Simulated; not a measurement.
**H_i (bond centre, by P) (−1) in a 54-atom cell of BP (F-43m)**

Wanted: the geometry of H_i (bond centre, by P) at charge −1 in BP (F-43m), and the states that it brings. We take a cell of 54 host atoms with 1 H put in.

Method: plane-wave PAW DFT, r2SCAN; relaxation and single points of a defect supercell at fixed charge in a uniform background.

## 1. The structure

The cell holds 55 atoms: 27 B, 27 P and 1 H. Cell: a = 9.623 Å, b = 9.623 Å, c = 9.623 Å, α = 60.0°, β = 60.0°, γ = 60.0°. It derives from BP (space group F-43m). Nearest the centre at fractional (0.292, 0.625, 0.625): H55 at 0.00 Å, B35 at 0.98 Å, P10 at 0.98 Å, P28 at 2.47 Å, P16 at 2.47 Å, P12 at 2.47 Å, B29 at 2.47 Å, B33 at 2.47 Å. The cell carries charge −1.

Structure file:

```xyz
55
Lattice="0.0000 6.8046 6.8046 6.8046 0.0000 6.8046 6.8046 6.8046 0.0000" Properties=species:S:1:pos:R:3 pbc="T T T"
B     0.0000    0.0000    0.0000
P     3.4023    3.4023    3.4023
B     2.2682    2.2682    0.0000
P     5.6705    5.6705    3.4023
B     4.5364    4.5364    0.0000
P     7.9386    7.9386    3.4023
B     2.2682    0.0000    2.2682
P     5.6705    3.4023    5.6705
B     4.5364    2.2682    2.2682
P     7.9386    5.6705    5.6705
B     6.8046    4.5364    2.2682
P    10.2068    7.9386    5.6705
B     4.5364    0.0000    4.5364
P     7.9386    3.4023    7.9386
B     6.8046    2.2682    4.5364
P    10.2068    5.6705    7.9386
B     9.0727    4.5364    4.5364
P    12.4750    7.9386    7.9386
B     0.0000    2.2682    2.2682
P     3.4023    5.6705    5.6705
B     2.2682    4.5364    2.2682
P     5.6705    7.9386    5.6705
B     4.5364    6.8046    2.2682
P     7.9386   10.2068    5.6705
B     2.2682    2.2682    4.5364
P     5.6705    5.6705    7.9386
B     4.5364    4.5364    4.5364
P     7.9386    7.9386    7.9386
B     6.8046    6.8046    4.5364
P    10.2068   10.2068    7.9386
B     4.5364    2.2682    6.8046
P     7.9386    5.6705   10.2068
B     6.8046    4.5364    6.8046
P    10.2068    7.9386   10.2068
B     9.0727    6.8046    6.8046
P    12.4750   10.2068   10.2068
B     0.0000    4.5364    4.5364
P     3.4023    7.9386    7.9386
B     2.2682    6.8046    4.5364
P     5.6705   10.2068    7.9386
B     4.5364    9.0727    4.5364
P     7.9386   12.4750    7.9386
B     2.2682    4.5364    6.8046
P     5.6705    7.9386   10.2068
B     4.5364    6.8046    6.8046
P     7.9386   10.2068   10.2068
B     6.8046    9.0727    6.8046
P    10.2068   12.4750   10.2068
B     4.5364    4.5364    9.0727
P     7.9386    7.9386   12.4750
B     6.8046    6.8046    9.0727
P    10.2068   10.2068   12.4750
B     9.0727    9.0727    9.0727
P    12.4750   12.4750   12.4750
H     8.5057    6.2375    6.2375
```

The host's dielectric constants go in as inputs: 9.31 for the electrons alone, 9.42 with the ions, computed on the host (DFPT, PBEsol, on the r2SCAN cell), and a cell off the functional's own equilibrium shifts the ionic part.

The cell's shortest repeat is 9.6 Å.

## 2. Relaxing the atoms, r2SCAN

Random displacements of about 0.05 Å break the site symmetry at the start, so that the relaxation can reach a distorted minimum if there is one. Forces are taken on a 2×2×2 shifted mesh. The cell holds 1 electron more than the neutral one, with a uniform background that keeps it neutral on the whole.

File qm1.relax/input.yaml:

```yaml
crystal:
  lattice:
    - [0.0, 2.26818541, 2.26818541]
    - [2.26818541, 0.0, 2.26818541]
    - [2.26818541, 2.26818541, 0.0]
  atoms:
    - { symbol: B, position: [0.0, 0.0, 0.0] }
    - { symbol: P, position: [0.75, 0.75, 0.75] }
  supercell: [3, 3, 3]
  defects: [{ interstitial: { symbol: H, position: [0.291667, 0.625, 0.625] } }]
total_charge: -1
basis:
  ecutwfc: 500
  xc_grid: 2
hamiltonian:
  xc: r2scan
  pseudopotentials: { kind: paw, paw: { folder: soft_1 } }
kpoints:
  mp_grid: { grid: [2, 2, 2], shift: [0.5, 0.5, 0.5] }
scf:
  occupations: { method: fixed }
  max_iter: 100
output:
  forces: true
  charged_corrections: { epsilon: 9.31, static_epsilon: 9.42 }
relax:
  f_tol: 0.02
  max_steps: 80
  random_displacement: { amplitude: 0.05, seed: 5827 }
checkpoint:
  write: "../qm1.relax.run"
  compress: false
  write_wavefunctions: true
  write_every: 100000
```

The run is started by

```console
$ dft run input.yaml --threads 4 --pin off --max-ram 7536MiB --backend cpu --events-out ev --progress --plain --runs-dir out
```

Numbers of over 12 decimals in the logs are rounded to 6 here.

The program printed:

```text
[... repeated set-up lines and file paths are left out, and long positions are rounded to six places ...]
Engine: dft, x86_64-unknown-linux-gnu
Pseudopotentials: kind: paw
Pseudopotential: B, paw, valence charge 3, recommended cutoff 500 eV (meta_gga), soft_1/B.paw
Pseudopotential: P, paw, valence charge 5, recommended cutoff 500 eV (meta_gga), soft_1/P.paw
Pseudopotential: H, paw, valence charge 1, recommended cutoff 500 eV (meta_gga), soft_1/H.paw
Functional definition: r2SCAN
  parameter k0 = 0.174
  parameter k1 = 0.065
  parameter a1 = 4.9479
  exchange = r2scan_x(k0 = k0, k1 = k1, a1 = a1)
  correlation = r2scan_c
Crystal: 55 atoms, lattice volume = 630.129 Å³
Basis set: ecut = 500 eV, 16049 PW (Γ), exchange–correlation on 144×144×144 points (8 copies of the dense FFT grid, shifted against one another)
Bands: 164, of which v1, the nominal top of the filled ones, is band 109 counted from 1 (108 counted from 0)
Symmetry: 1 space group operations
k-points: 4 of 8 (time reversal used)
Non-local potential: B, projectors of the file, l = 0: 2, l = 1: 2, l = 2: 1
Non-local potential: P, projectors of the file, l = 0: 2, l = 1: 2, l = 2: 1
Non-local potential: H, projectors of the file, l = 0: 2, l = 1: 1
PAW form: soft (Blöchl's): semilocal exchange-correlation on the pseudo side does not see the compensation charge
PAW frozen core: B, regenerated for the run's functional (the file was generated under x = pbe(κ = 0.804, μ = 0.219515), c = pbe(β = 0.066725))
PAW frozen core: P, regenerated for the run's functional (the file was generated under x = pbe(κ = 0.804, μ = 0.219515), c = pbe(β = 0.066725))
PAW one-centre angular grid: B, 302 points (default); XC on 223 of its mesh's 2233 points in the sphere
PAW one-centre angular grid: P, 302 points (default); XC on 160 Gauss nodes
PAW one-centre angular grid: H, 302 points (default); XC on 160 Gauss nodes
Initial density: superposition of atomic densities (chi_scale 0.1, normalization cell, long waves kept (reshape's long-wave potential 0.01 eV rms))
Initial wavefunctions: pseudopotential atomic-orbital guess
Functional: x = r2scan, c = r2scan; τ floored in thin density (d = 2e-4 eV/Å³)
SCF iter   1: F=—  HF=-24757.320673 eV  |F-HF|=—  |Δ(HF+E_count)|=         —  Δρ=8.85e-2  dr2=5.17e1  dr2_τ=6.02e0  ethr=3.10e-3  ⟨swp⟩=5.8  Hψ=2329  notcnv=0  defer=203
preconditioner: auto → Resta (q_TF=auto, 2.286 Å⁻¹)  ε∞=4.4  [insulator: Δε(μ)=0.053 eV  Ē_g=11.788 eV  n_scr=136 (ndim 8)  ℏωp=21.8 eV  f_vac=0.000  ε∞_Penn≈4.4]
SCF iter   2: F=—  HF=-24747.716769 eV  |F-HF|=—  |Δ(HF+E_count)|=    9.60e0  Δρ=4.39e-2  dr2=1.12e1  dr2_τ=2.66e-1  ethr=3.10e-3  ⟨swp⟩=3.0  Hψ=1164  notcnv=0  defer=210
SCF iter   3: F=—  HF=-24746.534065 eV  |F-HF|=—  |Δ(HF+E_count)|=    1.18e0  Δρ=8.46e-3  dr2=4.81e-1  dr2_τ=1.68e-2  ethr=3.10e-3  ⟨swp⟩=2.0  Hψ=924  notcnv=0  defer=198
SCF iter   4: F=—  HF=-24746.553097 eV  |F-HF|=—  |Δ(HF+E_count)|=   1.90e-2  Δρ=1.45e-3  dr2=9.37e-3  dr2_τ=6.89e-4  ethr=2.21e-4  ⟨swp⟩=3.8  Hψ=915  notcnv=0  defer=212
SCF iter   5: F=—  HF=-24746.557028 eV  |F-HF|=—  |Δ(HF+E_count)|=   3.93e-3  Δρ=2.42e-4  dr2=6.00e-4  dr2_τ=3.62e-5  ethr=4.30e-6  ⟨swp⟩=2.5  Hψ=1103  notcnv=0  defer=212
SCF iter   6: F=—  HF=-24746.557053 eV  |F-HF|=—  |Δ(HF+E_count)|=   2.50e-5  Δρ=5.60e-5  dr2=2.77e-5  dr2_τ=1.11e-6  ethr=2.75e-7  ⟨swp⟩=3.0  Hψ=764  notcnv=0  defer=212
SCF iter   7: F=-24746.557054 eV  HF=-24746.557055 eV  |F-HF|=7.94e-7  |Δ(HF+E_count)|=   1.49e-6  Δρ=1.09e-5  dr2=1.27e-6  dr2_τ=5.64e-8  ethr=4.59e-9  ⟨swp⟩=6.0  Hψ=2167  notcnv=0
SCF 1 converged in 7 iterations: F = -24746.557054 eV  dr2 = 1.27e-6
  greatest PAW one-centre occupation: 0.783 electrons in one spin orbital (limit 2), on the P atom at site 9 (counted from 0), in its partial waves of l = 0
relax step   1: F+E_penalty+E_count = -24746.55705407 eV  Δ(F+E_penalty+E_count) = +0.000e0 eV  max|allowed force component| = 1.334e1 eV/Å  Δτ_max = 0.0000 Å  (7 SCF iters, dr2 threshold 1.00e-5 eV, accepted)
[... the SCF cycles and remarks between the steps are left out from here to the last step ...]
relax step   2: F+E_penalty+E_count = -24750.62113593 eV  Δ(F+E_penalty+E_count) = -4.064e0 eV  max|allowed force component| = 6.585e0 eV/Å  Δτ_max = 0.1408 Å  (5 SCF iters, dr2 threshold 1.00e-4 eV, accepted)
relax step   3: F+E_penalty+E_count = -24752.40620875 eV  Δ(F+E_penalty+E_count) = -1.785e0 eV  max|allowed force component| = 3.177e0 eV/Å  Δτ_max = 0.2000 Å  (6 SCF iters, dr2 threshold 1.00e-4 eV, accepted)
relax step   4: F+E_penalty+E_count = -24753.02209428 eV  Δ(F+E_penalty+E_count) = -6.159e-1 eV  max|allowed force component| = 1.138e0 eV/Å  Δτ_max = 0.1355 Å  (6 SCF iters, dr2 threshold 1.00e-4 eV, accepted)
relax step   5: F+E_penalty+E_count = -24753.11637911 eV  Δ(F+E_penalty+E_count) = -9.428e-2 eV  max|allowed force component| = 8.160e-1 eV/Å  Δτ_max = 0.0750 Å  (5 SCF iters, dr2 threshold 1.00e-4 eV, accepted)
relax step   6: F+E_penalty+E_count = -24753.20322784 eV  Δ(F+E_penalty+E_count) = -8.685e-2 eV  max|allowed force component| = 4.424e-1 eV/Å  Δτ_max = 0.0866 Å  (5 SCF iters, dr2 threshold 8.54e-5 eV, accepted)
relax step   7: F+E_penalty+E_count = -24753.20368488 eV  Δ(F+E_penalty+E_count) = -4.570e-4 eV  max|allowed force component| = 2.121e-1 eV/Å  Δτ_max = 0.0559 Å  (4 SCF iters, dr2 threshold 5.75e-5 eV, accepted)
relax step   8: F+E_penalty+E_count = -24753.21716565 eV  Δ(F+E_penalty+E_count) = -1.348e-2 eV  max|allowed force component| = 5.891e-2 eV/Å  Δτ_max = 0.0287 Å  (4 SCF iters, dr2 threshold 1.03e-5 eV, accepted)
SCF iter   1: F=—  HF=-24753.218052 eV  |F-HF|=—  |Δ(HF+E_count)|=         —  Δρ=2.38e-4  dr2=4.57e-4  dr2_τ=2.05e-4  ethr=2.05e-6  ⟨swp⟩=5.8  Hψ=1321  notcnv=0  defer=212
SCF iter   2: F=—  HF=-24753.218156 eV  |F-HF|=—  |Δ(HF+E_count)|=   1.04e-4  Δρ=1.27e-4  dr2=8.21e-5  dr2_τ=1.35e-6  ethr=2.10e-7  ⟨swp⟩=2.0  Hψ=959  notcnv=0  defer=212
SCF iter   3: F=—  HF=-24753.217947 eV  |F-HF|=—  |Δ(HF+E_count)|=   2.09e-4  Δρ=2.95e-5  dr2=4.11e-6  dr2_τ=1.88e-7  ethr=3.77e-8  ⟨swp⟩=2.0  Hψ=813  notcnv=0  defer=211
SCF iter   4: F=—  HF=-24753.217948 eV  |F-HF|=—  |Δ(HF+E_count)|=   1.39e-6  Δρ=5.99e-6  dr2=2.01e-7  dr2_τ=1.02e-8  ethr=1.88e-9  ⟨swp⟩=3.0  Hψ=874  notcnv=0  defer=211
SCF iter   5: F=-24753.217948 eV  HF=-24753.217948 eV  |F-HF|=3.02e-9  |Δ(HF+E_count)|=   1.13e-7  Δρ=1.45e-6  dr2=1.88e-8  dr2_τ=9.07e-10  ethr=4.59e-11  ⟨swp⟩=5.8  Hψ=2056  notcnv=0
SCF 9 converged in 5 iterations: F = -24753.217948 eV  dr2 = 1.88e-8
relax step   9: F+E_penalty+E_count = -24753.21794832 eV  Δ(F+E_penalty+E_count) = -7.827e-4 eV  max|allowed force component| = 3.964e-3 eV/Å  Δτ_max = 0.0105 Å  (5 SCF iters, accepted)
NSCF: frozen V_eff on 4 k-points
the band table was solved once a step of the walk had ended and its energy, with any forces and stress, was formed, with the checks that follow a solve (3985 applications of the Hamiltonian). They found nothing against the state; [...]
iter 1 solved again at ethr=8.70e-12 eV; its pass at ethr=3.10e-3 eV (dr2=1.90e-8 eV) is discarded
SCF iter   1: F=—  HF=-24753.217948 eV  |F-HF|=—  |Δ(HF+E_count)|=         —  Δρ=1.45e-6  dr2=1.89e-8  dr2_τ=9.08e-10  ethr=8.70e-12  ⟨swp⟩=1.0  Hψ=1828  notcnv=0
SCF iter   2: F=-24753.217948 eV  HF=-24753.217948 eV  |F-HF|=2.67e-9  |Δ(HF+E_count)|=   2.10e-9  Δρ=8.61e-7  dr2=4.07e-9  dr2_τ=1.09e-10  ethr=8.65e-12  ⟨swp⟩=4.0  Hψ=1432  notcnv=0
SCF 10 converged in 2 iterations: F = -24753.217948 eV  dr2 = 4.07e-9
NSCF: frozen V_eff on 4 k-points
the band table was solved once a step of the walk had ended and its energy, with any forces and stress, was formed, with the checks that follow a solve (2482 applications of the Hamiltonian). They found nothing against the state; [...]
SCF converged after 2 iterations
Free energy (F): -24753.217948 eV
Harris-Foulkes:  -24753.217948 eV  (|F-HF|=2.67e-9)
Internal energy: -24753.217948 eV  (E = F + TS)
E sigma→0 (E₀):  -24753.217948 eV
Fermi energy:    10.316914 eV
--- Per-component energies (eV) ---
  E_band       = 522.134239
  E_kinetic    = 3305.469742
  E_local      = -1670.224450  (includes V_loc(G=0)·N_el)
  E_nonlocal   = 1053.797978
  E_hartree    = 477.179007
  E_xc         = -2765.462946
  E_vxc        = -2978.509996  (∫ρ·V_xc dr)
  E_paw        = -17433.922642  (= ΣΔE_a)
  E_vpaw       = -278.327233  (= ΣTr[D̂ρ^β])
  E_aug_tail   = -0.000077  (compensation charges beyond the density's cutoff)
  E_vtau       = 135.570245  (kinetic-family band-sum trace: ∫τ·v_τ [+ j·A + Jᵃ·Aᵃ] dr)
  E_ewald      = -7717.103879
  E_core_change = -2.950681  (= ΣΔE_core)
  E_smearing   = -0.000000  (= −TS)
  E_closure    = 0.000000  (closes the sum)
  E_deformation_potential = -16.295632  (in the stress; not in F)
  Σ components = -24753.217948   (vs F -24753.217948, Δ=0.00e0)
--- Forces (eV/Å), atoms counted from 1 ---
  atom   1  B      0.00083721    -0.00035161    -0.00027071
  atom   2  P     -0.00061883    -0.00089049    -0.00072324
  [... 7 atoms left out ...]
  atom  10  P      0.00286680     0.00301737     0.00142746
  [... 1 atom left out ...]
  atom  12  P     -0.00111745    -0.00111154     0.00066930
  [... 3 atoms left out ...]
  atom  16  P     -0.00052279     0.00202694    -0.00012716
  atom  17  B     -0.00400642    -0.00180462    -0.00159135
  [... 10 atoms left out ...]
  atom  28  P      0.00226902    -0.00059031    -0.00024884
  atom  29  B     -0.00167521    -0.00380297    -0.00153724
  [... 3 atoms left out ...]
  atom  33  B     -0.00176556    -0.00170983    -0.00400525
  [... 1 atom left out ...]
  atom  35  B     -0.00010155     0.00007182     0.00063656
  [... 11 atoms left out ...]
  atom  47  B      0.00024906    -0.00058235    -0.00027991
  [... 7 atoms left out ...]
  atom  55  H      0.00056507     0.00066002    -0.00001732
  max |Σ_I F_I| component: 6.85e-3 eV/Å
--- Charged-cell corrections in eV (Makov–Payne, q = -1.000 e, ε = 9.420) ---
  F (periodic)     = -24753.217948  (uncorrected; the corrections below are reported, never added to it)
  E_corr1          = +0.257494  (monopole, q²α_M/2εL)
  F Makov-Payne    = -24752.960454  (F + E_corr1; no measured alignment; for a localised charge, not one spread in a band: unchecked)
  no potential alignment in this run, which stands beside a crystal: run the host's input off dft write-host-input, and read the two finished runs by dft place-levels (neither reads a slab, a wire or a sheet, whose cell leaves a vacuum)
--- Band table (eV) ---
  k-point 0: bands = ["-6.9989", "-5.9759", "-5.3554", "-5.2888", [... 156 left out ...] "15.7649", "15.7649", "16.5615", "16.7881"]
  k-point 1: bands = ["-6.6515", "-6.3148", "-5.9531", "-5.6463", [... 156 left out ...] "15.6965", "15.7590", "15.8152", "15.8451"]
  [... further k-points left out ...]
--- Relaxed structure (9 steps of the walk, 9 accepted, 0 SCFs on fresh bases) ---
  F+E_penalty+E_count = -24753.21794832 eV   max|allowed force component| = 3.964e-3 eV/Å
  atoms:
    - { symbol: B, position: [2.7009027444740204e-5, 0.000558, 0.000941] }
    - { symbol: P, position: [0.250316, 0.250115, 0.250501] }
    [... 7 atoms left out ...]
    - { symbol: P, position: [0.221062, 0.555038, 0.555407] }
    [... 1 atom left out ...]
    - { symbol: P, position: [0.250949, 0.584922, 0.919772] }
    [... 3 atoms left out ...]
    - { symbol: P, position: [0.250942, 0.919386, 0.585304] }
    - { symbol: B, position: [-0.008619, 0.668301, 0.668681] }
    [... 10 atoms left out ...]
    - { symbol: P, position: [0.585411, 0.584915, 0.585303] }
    - { symbol: B, position: [0.334326, 0.325357, 0.668680] }
    [... 3 atoms left out ...]
    - { symbol: B, position: [0.334328, 0.668302, 0.325730] }
    [... 1 atom left out ...]
    - { symbol: B, position: [0.343849, 0.677825, 0.678213] }
    [... 11 atoms left out ...]
    - { symbol: B, position: [0.665681, 0.334853, 0.667488] }
    [... 7 atoms left out ...]
    - { symbol: H, position: [0.293575, 0.627562, 0.627911] }
```

It took 2.6 min on 4 threads of Intel Xeon Platinum 8259CL at 2.50GHz (Skylake/Cascade Lake), shared host; peak memory 3.1 GiB; 9.6 min of CPU time.

Step by step:

| step | energy less that of the first step (eV) | largest force component (eV/Å) |
| --- | --- | --- |
| 1 | 0.0000 | 13.3424 |
| 2 | -4.0641 | 6.5851 |
| 3 | -5.8492 | 3.1769 |
| 4 | -6.4650 | 1.1379 |
| 5 | -6.5593 | 0.8160 |
| 6 | -6.6462 | 0.4424 |
| 7 | -6.6466 | 0.2121 |
| 8 | -6.6601 | 0.0589 |
| 9 | -6.6609 | 0.0040 |

The atoms that moved most (Å, from the sites as typed, ahead of the random displacement, the mean shift of all atoms taken out):

| atom | dx | dy | dz | length |
| --- | --- | --- | --- | --- |
| P10 | -0.387 | -0.387 | -0.387 | 0.670 |
| B35 | 0.150 | 0.150 | 0.150 | 0.261 |
| B33 | -0.045 | -0.045 | 0.021 | 0.066 |
| B17 | 0.021 | -0.045 | -0.045 | 0.066 |
| B29 | -0.045 | 0.021 | -0.045 | 0.066 |
| H55 | 0.033 | 0.033 | 0.033 | 0.058 |
| P12 | 0.028 | 0.028 | 0.020 | 0.044 |
| P16 | 0.028 | 0.020 | 0.028 | 0.044 |

The largest force component ends at 0.0040 eV/Å, within the tolerance of 0.02 eV/Å. The energy fell by 6.66 eV, counted from the randomly displaced start.

Neighbours of H55 at the end:

| atom | distance (Å) |
| --- | --- |
| B35 | 1.185 |
| P10 | 1.709 |
| P16 | 2.467 |
| P28 | 2.467 |
| P12 | 2.468 |
| B33 | 2.576 |
| B17 | 2.576 |
| B29 | 2.576 |

Among the bonds that opened: P10–B35 1.96 to 2.89 Å.

(Continued in part 2 of 2.)

[Logs are printed without paths, hosts, clocks, repeated set-up lines and the standing remarks that a program may print on its own settings, such as how far it seeks lower states.]

[Hosts, paths, dates, database ids (printed as entryN), source tags and the programs' standing remarks are cut or masked in the printed files.]

[A defect's name tells the site on which it was built; relaxed atoms can leave that site.]

[For some hosts the program warned that the k-mesh of the response run may be too coarse for force constants and the static dielectric constant; such warnings are not shown here.]
